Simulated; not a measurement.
## The complex V_C-H in MgB2C2 (Pnnm) at charge +2

Wanted: the geometry of V_C-H at charge +2 in MgB2C2 (Pnnm), and the states that it brings. We take a cell of 80 host atoms with 1 C taken out and 1 H put in.

Main program and level: unnamed code; plane-wave PAW DFT, PBEsol, r2SCAN and LDA; relaxation and single points of a defect supercell at fixed charge in a uniform background.

## (1) Set-up

The cell holds 80 atoms: 16 Mg, 32 B, 31 C and 1 H. Cell: a = 8.529 Å, b = 8.529 Å, c = 11.064 Å, α = 90.0°, β = 90.0°, γ = 65.6°. It derives from MgB2C2 (space group Pnnm). Nearest the centre at fractional (0.497, 0.283, 0.625): H80 at 0.13 Å, B45 at 1.57 Å, B71 at 1.59 Å, B52 at 1.59 Å, Mg63 at 2.32 Å, Mg44 at 2.32 Å, Mg42 at 2.40 Å, C76 at 2.72 Å. The cell carries charge +2.

Structure file:

```xyz
80
Lattice="4.6170 7.1710 0.0000 -4.6170 7.1710 0.0000 0.0000 0.0000 11.0636" Properties=species:S:1:pos:R:3 pbc="T T T"
Mg   -2.3085    3.5855    1.3829
Mg    2.3085    3.5855    1.3829
Mg    0.0000    0.0000    0.0000
Mg    0.0000    7.1710    0.0000
B    -0.5350    5.2320    1.3829
B    -0.5350   12.4030    1.3829
B     0.5350    1.9390    1.3829
B     0.5350    9.1100    1.3829
B    -1.7735    8.8175    0.0000
B     2.8435    8.8175    0.0000
B    -2.8435    5.5245    0.0000
B     1.7735    5.5245    0.0000
C    -0.9958    1.5835    1.3829
C    -0.9958    8.7545    1.3829
C     0.9958    5.5875    1.3829
C     0.9958   12.7585    1.3829
C    -1.3128    5.1690    0.0000
C     3.3043    5.1690    0.0000
C    -3.3043    9.1730    0.0000
C     1.3128    9.1730    0.0000
Mg   -2.3085    3.5855    4.1488
Mg    2.3085    3.5855    4.1488
Mg    0.0000    0.0000    2.7659
Mg    0.0000    7.1710    2.7659
B    -0.5350    5.2320    4.1488
B    -0.5350   12.4030    4.1488
B     0.5350    1.9390    4.1488
B     0.5350    9.1100    4.1488
B    -1.7735    8.8175    2.7659
B     2.8435    8.8175    2.7659
B    -2.8435    5.5245    2.7659
B     1.7735    5.5245    2.7659
C    -0.9958    1.5835    4.1488
C    -0.9958    8.7545    4.1488
C     0.9958    5.5875    4.1488
C     0.9958   12.7585    4.1488
C    -1.3128    5.1690    2.7659
C     3.3043    5.1690    2.7659
C    -3.3043    9.1730    2.7659
C     1.3128    9.1730    2.7659
Mg   -2.3085    3.5855    6.9147
Mg    2.3085    3.5855    6.9147
Mg    0.0000    0.0000    5.5318
Mg    0.0000    7.1710    5.5318
B    -0.5350    5.2320    6.9147
B    -0.5350   12.4030    6.9147
B     0.5350    1.9390    6.9147
B     0.5350    9.1100    6.9147
B    -1.7735    8.8175    5.5318
B     2.8435    8.8175    5.5318
B    -2.8435    5.5245    5.5318
B     1.7735    5.5245    5.5318
C    -0.9958    1.5835    6.9147
C    -0.9958    8.7545    6.9147
C     0.9958   12.7585    6.9147
C    -1.3128    5.1690    5.5318
C     3.3043    5.1690    5.5318
C    -3.3043    9.1730    5.5318
C     1.3128    9.1730    5.5318
Mg   -2.3085    3.5855    9.6806
Mg    2.3085    3.5855    9.6806
Mg    0.0000    0.0000    8.2977
Mg    0.0000    7.1710    8.2977
B    -0.5350    5.2320    9.6806
B    -0.5350   12.4030    9.6806
B     0.5350    1.9390    9.6806
B     0.5350    9.1100    9.6806
B    -1.7735    8.8175    8.2977
B     2.8435    8.8175    8.2977
B    -2.8435    5.5245    8.2977
B     1.7735    5.5245    8.2977
C    -0.9958    1.5835    9.6806
C    -0.9958    8.7545    9.6806
C     0.9958    5.5875    9.6806
C     0.9958   12.7585    9.6806
C    -1.3128    5.1690    8.2977
C     3.3043    5.1690    8.2977
C    -3.3043    9.1730    8.2977
C     1.3128    9.1730    8.2977
H     1.1176    5.6208    6.9147
```

Screening for the image-charge correction: ε∞ = (10.49, 6.47, 9.37), ε0 = (15.98, 10.31, 13.23), computed on the host (DFPT, PBEsol).

The cell's shortest repeat is 8.5 Å.

The run is spin-polarised, with the moment locked to 1 μB.

## (2) Geometry, PBEsol

The atoms start from small random displacements, which break the site symmetry. Forces are taken at the zone centre alone. The cell holds 2 electrons fewer than the neutral one, with a uniform background that keeps it neutral on the whole. The electron count is odd, so at least one spin is unpaired; this run locks the moment at 1 μB.

Contents of qp2_M1.relax/input.yaml:

```yaml
crystal:
  lattice:
    - [4.61704896, 7.1710112, 0.0]
    - [-4.61704896, 7.1710112, 0.0]
    - [0.0, 0.0, 2.76589616]
  atoms:
    - { symbol: Mg, position: [0.0, 0.5, 0.5] }
    - { symbol: Mg, position: [0.5, 0.0, 0.5] }
    - { symbol: Mg, position: [0.0, 0.0, 0.0] }
    - { symbol: Mg, position: [0.5, 0.5, 0.0] }
    - { symbol: B, position: [0.30686491, 0.42274145, 0.5] }
    - { symbol: B, position: [0.80686491, 0.92274145, 0.5] }
    - { symbol: B, position: [0.19313509, 0.07725855, 0.5] }
    - { symbol: B, position: [0.69313509, 0.57725855, 0.5] }
    - { symbol: B, position: [0.42274145, 0.80686491, 0.0] }
    - { symbol: B, position: [0.92274145, 0.30686491, 0.0] }
    - { symbol: B, position: [0.07725855, 0.69313509, 0.0] }
    - { symbol: B, position: [0.57725855, 0.19313509, 0.0] }
    - { symbol: C, position: [0.00257364, 0.21824658, 0.5] }
    - { symbol: C, position: [0.50257364, 0.71824658, 0.5] }
    - { symbol: C, position: [0.49742636, 0.28175342, 0.5] }
    - { symbol: C, position: [0.99742636, 0.78175342, 0.5] }
    - { symbol: C, position: [0.21824658, 0.50257364, 0.0] }
    - { symbol: C, position: [0.71824658, 0.00257364, 0.0] }
    - { symbol: C, position: [0.28175342, 0.99742636, 0.0] }
    - { symbol: C, position: [0.78175342, 0.49742636, 0.0] }
  supercell: [1, 1, 4]
  defects:
    - { vacancy: 54 }
    - { interstitial: { symbol: H, position: [0.512938, 0.270882, 0.625] } }
total_charge: 2
basis:
  ecutwfc: 420
  xc_grid: 2
hamiltonian:
  xc: pbesol
kpoints:
  mp_grid: { grid: [1, 1, 1] }
magnetization:
  spin_polarized: true
  initial_magnetization: 1
  spin_locking: { lock_magnetization: hard }
scf:
  occupations: { method: fixed }
  max_iter: 80
output:
  forces: true
  charged_corrections:
    epsilon: [10.49, 6.47, 9.37]
    static_epsilon: [15.98, 10.31, 13.23]
    defect_position: [0.497092, 0.282568, 0.625]
relax:
  f_tol: 0.02
  max_steps: 80
  random_displacement: { seed: 5004 }
checkpoint:
  write: "../qp2_M1.relax.run"
  compress: false
  write_wavefunctions: true
  write_every: 100000
```

The run is started by

```
> dft run input.yaml --threads 4 --pin off --max-ram 6594MiB --backend cpu --events-out ev --progress --plain --runs-dir out
```

Numbers of over 12 decimals in the logs are rounded to 6 here.

The program printed:

```text
[... repeated set-up lines and file paths are left out, and long positions are rounded to six places ...]
Engine: dft, x86_64-unknown-linux-gnu
Pseudopotentials: kind: paw
Pseudopotential: Mg, paw, valence charge 10, recommended cutoff 420 eV (normal), Mg.paw
Pseudopotential: B, paw, valence charge 3, recommended cutoff 420 eV (normal), B.paw
Pseudopotential: C, paw, valence charge 4, recommended cutoff 420 eV (normal), C.paw
Pseudopotential: H, paw, valence charge 1, recommended cutoff 420 eV (normal), H.paw
Functional definition: PBEsol
  exchange = pbesol_x
  correlation = pbesol_c
Crystal: 80 atoms, lattice volume = 732.606 Å³
Basis set: ecut = 420 eV, 14317 PW (Γ), exchange–correlation on 120×120×150 points (8 copies of the dense FFT grid, shifted against one another)
Bands: 270, of which v1, the nominal top of the filled ones, is band 190 counted from 1 (189 counted from 0)
Symmetry: 1 space group operations
k-points: 1
Non-local potential: Mg, projectors of the file, l = 0: 3, l = 1: 2, l = 2: 1
Non-local potential: B, projectors of the file, l = 0: 2, l = 1: 2, l = 2: 1
Non-local potential: C, projectors of the file, l = 0: 2, l = 1: 2, l = 2: 1
Non-local potential: H, projectors of the file, l = 0: 2, l = 1: 1
PAW form: soft (Blöchl's): semilocal exchange-correlation on the pseudo side does not see the compensation charge
PAW frozen core: Mg, regenerated for the run's functional, and the local potential with it (the file was generated under x = pbe(κ = 0.804, μ = 0.219515), c = pbe(β = 0.066725))
PAW frozen core: B, regenerated for the run's functional, and the local potential with it (the file was generated under x = pbe(κ = 0.804, μ = 0.219515), c = pbe(β = 0.066725))
PAW frozen core: C, regenerated for the run's functional, and the local potential with it (the file was generated under x = pbe(κ = 0.804, μ = 0.219515), c = pbe(β = 0.066725))
PAW one-centre angular grid: Mg, 110 points (default); XC on 64 Gauss nodes
PAW one-centre angular grid: B, 110 points (default); XC on 64 Gauss nodes
PAW one-centre angular grid: C, 110 points (default); XC on 64 Gauss nodes
PAW one-centre angular grid: H, 110 points (default); XC on 64 Gauss nodes
Initial density: superposition of atomic densities (chi_scale 0.1, normalization cell, long waves kept (reshape's long-wave potential 0.11 eV rms))
Starting moments: Σ|m| = 1 μB on 80 of 80 sites
Initial wavefunctions: pseudopotential atomic-orbital guess
Functional: x = pbesol(κ = 0.804, μ = 0.123457), c = pbesol(β = 0.046)
SCF iter   1: F=—  HF=-43197.574032 eV  |F-HF|=—  |Δ(HF+E_count)|=         —  Δρ=5.71e-2 (↑5.60e-2 ↓5.71e-2)  dr2=1.17e2  dr2_m=4.67e-2  M=1.000 μB ∫|m|=1.007 μB  β_m=0.30  ethr=3.10e-3  ⟨swp⟩=5.0  Hψ=1720  notcnv=0  defer=156
preconditioner: auto → Resta (q_TF=auto, 2.444 Å⁻¹)  ε∞=3.8  [insulator: Δε(μ)=0.286 eV  Ē_g=13.075 eV  n_scr=194 (ndim 8)  ℏωp=21.7 eV  f_vac=0.000  ε∞_Penn≈3.8]
spin=Collinear: Resta preconditioning applied to the charge; magnetization (m = ρ↑ − ρ↓) channel mixes plain (no charge-response kernel on spin).
SCF iter   2: F=—  HF=-43175.161755 eV  |F-HF|=—  |Δ(HF+E_count)|=    2.24e1  Δρ=3.62e-2 (↑3.56e-2 ↓3.62e-2)  dr2=4.52e1  dr2_m=2.15e-2  M=1.000 μB ∫|m|=1.016 μB  β_m=0.53  ethr=3.10e-3  ⟨swp⟩=2.0  Hψ=804  notcnv=0  defer=156
SCF iter   3: F=—  HF=-43160.299979 eV  |F-HF|=—  |Δ(HF+E_count)|=    1.49e1  Δρ=7.76e-3 (↑7.76e-3 ↓7.57e-3)  dr2=2.27e0  dr2_m=1.29e-2  M=1.000 μB ∫|m|=1.146 μB  β_m=0.65  ethr=3.10e-3  ⟨swp⟩=2.5  Hψ=742  notcnv=0  defer=154
SCF iter   4: F=—  HF=-43159.778695 eV  |F-HF|=—  |Δ(HF+E_count)|=   5.21e-1  Δρ=2.67e-3 (↑2.67e-3 ↓2.49e-3)  dr2=5.74e-1  dr2_m=1.62e-3  M=1.000 μB ∫|m|=1.164 μB  β_m=0.66  ethr=5.98e-4  ⟨swp⟩=3.0  Hψ=755  notcnv=0  defer=156
SCF iter   5: F=—  HF=-43159.716368 eV  |F-HF|=—  |Δ(HF+E_count)|=   6.23e-2  Δρ=1.36e-3 (↑1.36e-3 ↓1.15e-3)  dr2=1.05e-1  dr2_m=1.35e-3  M=1.000 μB ∫|m|=1.200 μB  β_m=0.72  ethr=1.51e-4  ⟨swp⟩=3.0  Hψ=576  notcnv=0  defer=157
SCF iter   6: F=—  HF=-43159.717176 eV  |F-HF|=—  |Δ(HF+E_count)|=   8.08e-4  Δρ=6.16e-4 (↑6.16e-4 ↓5.09e-4)  dr2=1.75e-2  dr2_m=3.10e-4  M=1.000 μB ∫|m|=1.206 μB  β_m=0.72  ethr=2.77e-5  ⟨swp⟩=2.5  Hψ=669  notcnv=0  defer=157
SCF iter   7: F=—  HF=-43159.718541 eV  |F-HF|=—  |Δ(HF+E_count)|=   1.37e-3  Δρ=2.46e-4 (↑2.46e-4 ↓1.90e-4)  dr2=2.28e-3  dr2_m=6.73e-5  M=1.000 μB ∫|m|=1.212 μB  β_m=0.77  ethr=4.61e-6  ⟨swp⟩=2.0  Hψ=585  notcnv=0  defer=157
SCF iter   8: F=—  HF=-43159.719276 eV  |F-HF|=—  |Δ(HF+E_count)|=   7.35e-4  Δρ=9.01e-5 (↑9.01e-5 ↓6.66e-5)  dr2=2.24e-4  dr2_m=1.09e-5  M=1.000 μB ∫|m|=1.213 μB  β_m=0.83  ethr=6.02e-7  ⟨swp⟩=2.0  Hψ=656  notcnv=0  defer=157
SCF iter   9: F=—  HF=-43159.719367 eV  |F-HF|=—  |Δ(HF+E_count)|=   9.15e-5  Δρ=2.71e-5 (↑2.37e-5 ↓2.71e-5)  dr2=3.18e-5  dr2_m=8.64e-7  M=1.000 μB ∫|m|=1.213 μB  β_m=0.78  ethr=5.92e-8  ⟨swp⟩=2.0  Hψ=637  notcnv=0  defer=157
SCF iter  10: F=—  HF=-43159.719370 eV  |F-HF|=—  |Δ(HF+E_count)|=   2.74e-6  Δρ=8.58e-6 (↑8.58e-6 ↓7.97e-6)  dr2=1.89e-6  dr2_m=1.95e-7  M=1.000 μB ∫|m|=1.213 μB  β_m=0.80  ethr=2.64e-9  ⟨swp⟩=4.0  Hψ=1253  notcnv=0
SCF iter  11: F=—  HF=-43159.719371 eV  |F-HF|=—  |Δ(HF+E_count)|=   8.82e-7  Δρ=3.86e-6 (↑3.86e-6 ↓3.10e-6)  dr2=2.94e-7  dr2_m=4.22e-8  M=1.000 μB ∫|m|=1.213 μB  β_m=0.84  ethr=4.99e-10  ⟨swp⟩=3.0  Hψ=1116  notcnv=0
SCF iter  12: F=-43159.719371 eV  HF=-43159.719371 eV  |F-HF|=3.59e-8  |Δ(HF+E_count)|=   1.68e-7  Δρ=1.60e-6 (↑1.30e-6 ↓1.60e-6)  dr2=6.80e-8  dr2_m=6.53e-9  M=1.000 μB ∫|m|=1.213 μB  ethr=7.75e-11  ⟨swp⟩=2.0  Hψ=903  notcnv=0
SCF 1 converged in 12 iterations: F = -43159.719371 eV  dr2 = 6.80e-8
  greatest PAW one-centre occupation: 1.000 electrons in one spin orbital (limit 2), on the Mg atom at site 2 (counted from 0), in its partial waves of l = 0
relax step   1: F+E_penalty+E_count = -43159.71937099 eV  Δ(F+E_penalty+E_count) = +0.000e0 eV  max|allowed force component| = 6.026e0 eV/Å  Δτ_max = 0.0000 Å  (12 SCF iters, dr2 threshold 1.00e-5 eV, accepted)
[... the SCF cycles and remarks between the steps are left out from here to the last step ...]
relax step   2: F+E_penalty+E_count = -43165.23699959 eV  Δ(F+E_penalty+E_count) = -5.518e0 eV  max|allowed force component| = 2.717e0 eV/Å  Δτ_max = 0.1241 Å  (7 SCF iters, dr2 threshold 1.00e-4 eV, accepted)
relax step   3: F+E_penalty+E_count = -43166.99856892 eV  Δ(F+E_penalty+E_count) = -1.762e0 eV  max|allowed force component| = 9.111e-1 eV/Å  Δτ_max = 0.1462 Å  (7 SCF iters, dr2 threshold 1.00e-4 eV, accepted)
relax step   4: F+E_penalty+E_count = -43167.14709730 eV  Δ(F+E_penalty+E_count) = -1.485e-1 eV  max|allowed force component| = 4.766e-1 eV/Å  Δτ_max = 0.0664 Å  (5 SCF iters, dr2 threshold 9.33e-5 eV, accepted)
relax step   5: F+E_penalty+E_count = -43167.24608030 eV  Δ(F+E_penalty+E_count) = -9.898e-2 eV  max|allowed force component| = 5.284e-1 eV/Å  Δτ_max = 0.1668 Å  (6 SCF iters, dr2 threshold 2.55e-5 eV, accepted)
relax step   6: F+E_penalty+E_count = -43167.27909774 eV  Δ(F+E_penalty+E_count) = -3.302e-2 eV  max|allowed force component| = 3.292e-1 eV/Å  Δτ_max = 0.1111 Å  (5 SCF iters, dr2 threshold 7.64e-5 eV, accepted)
relax step   7: F+E_penalty+E_count = -43167.29195725 eV  Δ(F+E_penalty+E_count) = -1.286e-2 eV  max|allowed force component| = 1.076e-1 eV/Å  Δτ_max = 0.0759 Å  (5 SCF iters, dr2 threshold 4.21e-5 eV, accepted)
relax step   8: F+E_penalty+E_count = -43167.29181377 eV  Δ(F+E_penalty+E_count) = +1.435e-4 eV  max|allowed force component| = 6.933e-2 eV/Å  Δτ_max = 0.0751 Å  (7 SCF iters, dr2 threshold 1.24e-6 eV, rejected (line search))
relax step   9: F+E_penalty+E_count = -43167.29195890 eV  Δ(F+E_penalty+E_count) = -1.647e-6 eV  max|allowed force component| = 1.075e-1 eV/Å  Δτ_max = 0.0000 Å  (8 SCF iters, accepted)
relax step  10: F+E_penalty+E_count = -43167.29169135 eV  Δ(F+E_penalty+E_count) = +2.675e-4 eV  max|allowed force component| = 7.053e-2 eV/Å  Δτ_max = 0.0756 Å  (7 SCF iters, dr2 threshold 1.23e-6 eV, rejected (line search))
SCF iter   1: F=—  HF=-43167.301255 eV  |F-HF|=—  |Δ(HF+E_count)|=         —  Δρ=7.29e-4 (↑7.29e-4 ↓7.26e-4)  dr2=1.17e-2  dr2_m=2.77e-5  M=1.000 μB ∫|m|=1.120 μB  β_m=0.30  ethr=3.13e-5  ⟨swp⟩=5.0  Hψ=931  notcnv=0  defer=157
SCF iter   2: F=—  HF=-43167.299445 eV  |F-HF|=—  |Δ(HF+E_count)|=   1.81e-3  Δρ=5.18e-4 (↑5.18e-4 ↓5.14e-4)  dr2=5.45e-3  dr2_m=1.51e-5  M=1.000 μB ∫|m|=1.120 μB  β_m=0.63  ethr=3.09e-6  ⟨swp⟩=1.0  Hψ=556  notcnv=0  defer=157
SCF iter   3: F=—  HF=-43167.297968 eV  |F-HF|=—  |Δ(HF+E_count)|=   1.48e-3  Δρ=5.73e-5 (↑5.73e-5 ↓5.62e-5)  dr2=7.84e-5  dr2_m=5.65e-7  M=1.000 μB ∫|m|=1.120 μB  β_m=0.67  ethr=1.44e-6  ⟨swp⟩=2.0  Hψ=737  notcnv=0  defer=157
SCF iter   4: F=—  HF=-43167.298142 eV  |F-HF|=—  |Δ(HF+E_count)|=   1.74e-4  Δρ=1.93e-5 (↑1.93e-5 ↓1.82e-5)  dr2=7.91e-6  dr2_m=1.13e-7  M=1.000 μB ∫|m|=1.120 μB  β_m=0.78  ethr=2.07e-8  ⟨swp⟩=2.0  Hψ=737  notcnv=0  defer=150
SCF iter   5: F=—  HF=-43167.298143 eV  |F-HF|=—  |Δ(HF+E_count)|=   1.00e-6  Δρ=4.62e-6 (↑4.58e-6 ↓4.62e-6)  dr2=9.88e-7  dr2_m=1.27e-8  M=1.000 μB ∫|m|=1.120 μB  β_m=0.80  ethr=2.09e-9  ⟨swp⟩=2.0  Hψ=736  notcnv=0  defer=150
SCF iter   6: F=—  HF=-43167.298143 eV  |F-HF|=—  |Δ(HF+E_count)|=   6.57e-8  Δρ=1.71e-6 (↑1.71e-6 ↓1.65e-6)  dr2=1.23e-7  dr2_m=2.31e-9  M=1.000 μB ∫|m|=1.120 μB  β_m=0.85  ethr=2.61e-10  ⟨swp⟩=2.0  Hψ=592  notcnv=0  defer=150
SCF iter   7: F=-43167.298143 eV  HF=-43167.298143 eV  |F-HF|=2.79e-9  |Δ(HF+E_count)|=   2.12e-8  Δρ=6.07e-7 (↑6.07e-7 ↓5.96e-7)  dr2=1.59e-8  dr2_m=3.19e-10  M=1.000 μB ∫|m|=1.120 μB  ethr=2.64e-11  ⟨swp⟩=3.0  Hψ=1306  notcnv=0
SCF 11 converged in 7 iterations: F = -43167.298143 eV  dr2 = 1.59e-8
relax step  11: F+E_penalty+E_count = -43167.29814346 eV  Δ(F+E_penalty+E_count) = -6.185e-3 eV  max|allowed force component| = 1.971e-2 eV/Å  Δτ_max = 0.0369 Å  (7 SCF iters, accepted)
NSCF: frozen V_eff on 1 k-points
the band table was solved once a step of the walk had ended and its energy, with any forces and stress, was formed, with the checks that follow a solve (2532 applications of the Hamiltonian). They found nothing against the state; [...]
SCF converged after 7 iterations
Stability checked in part: among states of this total moment the steps that led to this state did not find it unstable. No probe was made; neither looks for a lower state of another moment (fixed_total_moment; see scf.lower_state_search)
Magnetization: 1.0000 μB (190.0000 up, 189.0000 down)
Absolute magnetization: 1.1228 μB (∫|ρ↑−ρ↓|, with the PAW one-centre terms)
Spin contamination: 0.0032 ħ² per cell (⟨S²⟩ above its minimum at these occupations)
Per-site moments (μB) at R_I (Å): [(0.000819359, 0.949525), (-6.907981325427151e-5, 0.947574), (0.000961095, 0.949169), [... 77 left out ...]
Free energy (F): -43167.298143 eV
Harris-Foulkes:  -43167.298143 eV  (|F-HF|=2.79e-9)
Internal energy: -43167.298143 eV  (E = F + TS)
E sigma→0 (E₀):  -43167.298143 eV
Fermi energy:    8.382102 (↑ 8.382102, ↓ 7.699118) eV
--- Per-component energies (eV) ---
  E_band       = -4911.549671
  E_kinetic    = 5586.533198
  E_local      = -30354.424074  (includes V_loc(G=0)·N_el)
  E_nonlocal   = 2745.435376
  E_hartree    = 10743.359702
  E_xc         = -2976.729468
  E_vxc        = -3674.319771  (∫ρ·V_xc dr)
  E_paw        = -9858.312465  (= ΣΔE_a)
  E_vpaw       = -701.491728  (= ΣTr[D̂ρ^β])
  E_aug_tail   = -0.001054  (compensation charges beyond the density's cutoff)
  E_ewald      = -19055.226020
  E_core_change = 2.066662  (= ΣΔE_core)
  E_smearing   = -0.000000  (= −TS)
  E_closure    = -0.000000  (closes the sum)
  E_deformation_potential = 32.953341  (in the stress; not in F)
  Σ components = -43167.298143   (vs F -43167.298143, Δ=0.00e0)
--- Forces (eV/Å), atoms counted from 1 ---
  atom   1  Mg    -0.00176689    -0.00141614    -0.00118014
  atom   2  Mg     0.00045707    -0.00197702     0.00034881
  [... 39 atoms left out ...]
  atom  42  Mg    -0.01493692     0.00357708     0.00006899
  [... 1 atom left out ...]
  atom  44  Mg    -0.00392331    -0.00131408     0.00450395
  atom  45  B      0.00575619     0.00722025     0.00524783
  [... 6 atoms left out ...]
  atom  52  B      0.01257485    -0.00463666     0.01971395
  [... 3 atoms left out ...]
  atom  56  C     -0.00141521    -0.00301428    -0.00401149
  [... 6 atoms left out ...]
  atom  63  Mg     0.00386396    -0.00097168    -0.00012087
  [... 7 atoms left out ...]
  atom  71  B     -0.00818333    -0.00174356     0.00508532
  [... 4 atoms left out ...]
  atom  76  C      0.00345544    -0.00104400     0.00071191
  atom  77  C     -0.00560994     0.00565355    -0.00201915
  [... 2 atoms left out ...]
  atom  80  H     -0.00225220    -0.01072132     0.01721881
  max |Σ_I F_I| component: 3.74e-5 eV/Å
--- Charged-cell corrections in eV (Makov–Payne, q = +2.000 e, ε = [15.980, 10.310, 13.230]) ---
  F (periodic)     = -43167.298143  (uncorrected; the corrections below are reported, never added to it)
  E_corr1          = +0.682712  (monopole, q²α_M/2ε̄L, of the cell on which ε is isotropic)
  F Makov-Payne    = -43166.615431  (F + E_corr1; no measured alignment; for a localised charge, not one spread in a band: unchecked)
  no potential alignment in this run, which stands beside a crystal: run the host's input off dft write-host-input, and read the two finished runs by dft place-levels (neither reads a slab, a wire or a sheet, whose cell leaves a vacuum)
--- Band table (eV) ---
  k-point 0 ↑: bands = ["-66.9110", "-66.8571", "-66.8570", "-66.7909", [... 262 left out ...] "17.1112", "17.1903", "17.3130", "17.3621"]
  k-point 0 ↓: bands = ["-66.9061", "-66.8571", "-66.8562", "-66.7902", [... 262 left out ...] "17.1331", "17.2132", "17.3465", "17.3850"]
--- Relaxed structure (11 steps of the walk, 9 accepted, 0 SCFs on fresh bases) ---
  F+E_penalty+E_count = -43167.29814346 eV   max|allowed force component| = 1.971e-2 eV/Å
  atoms:
    - { symbol: Mg, position: [-0.001034, 0.498687, 0.124700] }
    - { symbol: Mg, position: [0.499795, -0.001595, 0.124438] }
    [... 39 atoms left out ...]
    - { symbol: Mg, position: [0.505156, -0.009455, 0.625589] }
    [... 1 atom left out ...]
    - { symbol: Mg, position: [0.497875, 0.506483, 0.498848] }
    - { symbol: B, position: [0.290659, 0.458828, 0.625252] }
    [... 6 atoms left out ...]
    - { symbol: B, position: [0.603259, 0.180864, 0.469739] }
    [... 3 atoms left out ...]
    - { symbol: C, position: [0.220032, 0.502344, 0.498346] }
    [... 6 atoms left out ...]
    - { symbol: Mg, position: [0.501093, 0.501891, 0.750955] }
    [... 7 atoms left out ...]
    - { symbol: B, position: [0.573734, 0.181358, 0.760343] }
    [... 4 atoms left out ...]
    - { symbol: C, position: [0.220652, 0.505325, 0.751391] }
    - { symbol: C, position: [0.718548, 0.001497, 0.750283] }
    [... 2 atoms left out ...]
    - { symbol: H, position: [0.483441, 0.244070, 0.661979] }
```

Wall time 62 s (4 threads of Intel Xeon Platinum 8375C at 2.90GHz (Ice Lake), shared host); peak memory 1.5 GiB; 3.8 min of CPU time.

[end of part 1 of 2]

[Logs are printed without paths, hosts, clocks, repeated set-up lines and the standing remarks that a program may print on its own settings, such as how far it seeks lower states.]

[Hosts, paths, dates, database ids (printed as entryN), source tags and the programs' standing remarks are cut or masked in the printed files.]

[A defect's name tells the site on which it was built; relaxed atoms can leave that site.]

[For some hosts the program warned that the k-mesh of the response run may be too coarse for force constants and the static dielectric constant; such warnings are not shown here.]
